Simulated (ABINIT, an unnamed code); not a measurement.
TiO2 (Anatase), treated twice.

```xyz
6
Lattice="-1.8921 1.8921 4.7573 1.8921 -1.8921 4.7573 1.8921 1.8921 -4.7573" Properties=species:S:1:pos:R:3 pbc="T T T"
Ti    0.0000    0.0000    0.0000
Ti    0.0000    1.8921    2.3786
O     0.0000    0.0000    1.9800
O     0.0000    1.8921    4.3586
O     0.0000    1.8921    0.3987
O     0.0000    0.0000    7.5346
```

The cell and positions come from the Crystallography Open Database and are kept as given unless a step says otherwise.

The first (ABINIT, G0W0 on PBE, norm-conserving files, 4×4×4 mesh, 106 bands, screening to 141.5 eV, Godby-Needs plasmon pole) moved the gap on the mesh from 2.19 eV to 3.71 eV.

Q: What gap does the second give (unnamed code, G0W0 on PBE, PAW, 4×4×4 mesh, 106 bands, screening to 141.5 eV, contour deformation)?

3.67 eV, that is −0.04 eV from the first. The starting gaps already differ by −0.02 eV, and the corrections by −0.02 eV.

In the G0W0 run levels were corrected at 3 k points alone, so a gap called «on the mesh» is the least over those, and an edge elsewhere would be missed.

Measured cost of this study's runs, whether or not they are used above (PBE, TiO2, 6 atoms), on shared hosts:

| program | run | k-mesh | cutoff | bands | empty bands | screening cutoff | frequencies | hardware | wall time |
| --- | --- | --- | --- | --- | --- | --- | --- | --- | --- |
| unnamed code | G0W0 | 4×4×4 | 420 eV | – | 82 | 141.5 eV | contour deformation | 4 threads of Arm Neoverse V2 | 16 s |

Each time is that of one step. Some steps read the files of earlier runs, which need not all be listed here.

[Paths, hosts, dates, memory and timing lines, banners, echoed tables and standing remarks are left out of the program output.]

[Logs are printed without paths, hosts, clocks, repeated set-up lines and the standing remarks that a program may print on its own settings, such as how far it seeks lower states.]

[Runs of the session that timed out or met a known fault of the program may be left out.]

[Hosts, paths, dates, database ids (printed as entryN), source tags and the programs' standing remarks are cut or masked in the printed files.]

[G0W0 gaps are taken among the corrected bands and points alone; a level outside them can change the order at an edge.]

[Where the unnamed code stands beside ABINIT at settings called matched, ABINIT's density can come from a denser mesh and the files from another edition; pairs whose starting gaps differed by over 0.03 eV were left out, so agreement reads better than it is.]
